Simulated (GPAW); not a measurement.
Cd vacancy in CdO has these O sites:
A. atom 12: 1 Cd at 2.22 Å, 3 Cd at 2.35 Å and 1 Cd at 2.36 Å (distorted square pyramidal), then 3 O at 3.15 Å and 1 O at 3.16 Å
B. atom 15: 6 Cd at 2.35 Å (octahedral), then 6 O at 3.32 Å and 6 O at 3.32 Å

Their O K edges were computed (GPAW, PBE, excited-electron core hole (neutral cell), 15-atom cell with 6.6 Å between holes, 5×5×5 k points, dipole transitions, Gaussian full width 0.9 eV up to 4 eV, rising linearly to 3.5 eV at 25 eV) and are given in random order.

On one photon-energy scale, from the lowest onset; each scaled to a mean of 1 over its first 20 eV.

| E (eV) | spectrum 1 | spectrum 2 |
| --- | --- | --- |
| -2.0 | 0.00 | 0.00 |
| -1.4 | 0.00 | 0.00 |
| -0.8 | 0.00 | 0.00 |
| -0.2 | 0.00 | 0.00 |
| 0.4 | 0.01 | 0.02 |
| 1.0 | 0.04 | 0.05 |
| 1.6 | 0.12 | 0.18 |
| 2.2 | 0.32 | 0.34 |
| 2.8 | 0.52 | 0.74 |
| 3.4 | 0.98 | 0.99 |
| 4.0 | 1.59 | 1.56 |
| 4.6 | 3.05 | 1.87 |
| 5.2 | 3.02 | 1.71 |
| 5.8 | 2.01 | 1.68 |
| 6.4 | 1.36 | 2.25 |
| 7.0 | 1.68 | 2.43 |
| 7.6 | 1.85 | 1.98 |
| 8.2 | 1.89 | 1.87 |
| 8.8 | 2.20 | 1.96 |
| 9.4 | 2.13 | 1.75 |
| 10.0 | 1.46 | 1.42 |
| 10.6 | 0.85 | 1.13 |
| 11.2 | 0.59 | 0.95 |
| 11.8 | 0.56 | 0.94 |
| 12.4 | 0.64 | 1.01 |
| 13.0 | 0.74 | 0.98 |
| 13.6 | 0.75 | 0.79 |
| 14.2 | 0.66 | 0.58 |
| 14.8 | 0.54 | 0.45 |
| 15.4 | 0.46 | 0.42 |
| 16.0 | 0.42 | 0.44 |
| 16.6 | 0.39 | 0.45 |
| 17.2 | 0.36 | 0.44 |
| 17.8 | 0.34 | 0.42 |
| 18.4 | 0.34 | 0.41 |
| 19.0 | 0.36 | 0.43 |
| 19.6 | 0.42 | 0.49 |
| 20.2 | 0.52 | 0.58 |
| 20.8 | 0.67 | 0.69 |
| 21.4 | 0.86 | 0.84 |
| 22.0 | 1.08 | 1.04 |
| 22.6 | 1.33 | 1.30 |
| 23.2 | 1.59 | 1.59 |
| 23.8 | 1.81 | 1.87 |
| 24.4 | 1.99 | 2.07 |
| 25.0 | 2.08 | 2.15 |
| 25.6 | 2.09 | 2.08 |
| 26.2 | 2.02 | 1.91 |
| 26.8 | 1.86 | 1.68 |
| 27.4 | 1.65 | 1.43 |

Which spectrum belongs to which site?

Spectrum 1 is B (onset at +0.56 eV, maxima 4.3 eV (3.24), 8.5 eV (2.26) and 12.8 eV (0.77) above its own zero). Spectrum 2 is A (onset at +0.00 eV, maxima 4.6 eV (1.87), 6.8 eV (2.48) and 8.7 eV (1.97) above its own zero).

Wall times of the underlying runs (GPAW, PBE, spin-polarised, Cd7O8, 15 atoms, cutoff 450 eV), all on 4 MPI ranks of Arm Neoverse N1, shared host:

| run | k-mesh | spectrum's k-mesh | empty bands | core hole | runs | wall time |
| --- | --- | --- | --- | --- | --- | --- |
| SCF | 5×5×5 | – | – | – | 1 | 18 min |
| core-level spectrum | 4×4×4 | 5×5×5 | 99 | XCH | 2 | 35 min each |

[Hosts, paths, dates, database ids (printed as entryN), source tags and the programs' standing remarks are cut or masked in the printed files.]

[Lists of maxima count a maximum above −3 eV only where it reaches 4 % of the highest in the window and stands out from its surroundings by 2 % of it (1.5 % where it reaches 55 %); shoulders and weaker maxima are passed over, and of the rest the first, up to two pre-edge ones and the few strongest are named.]
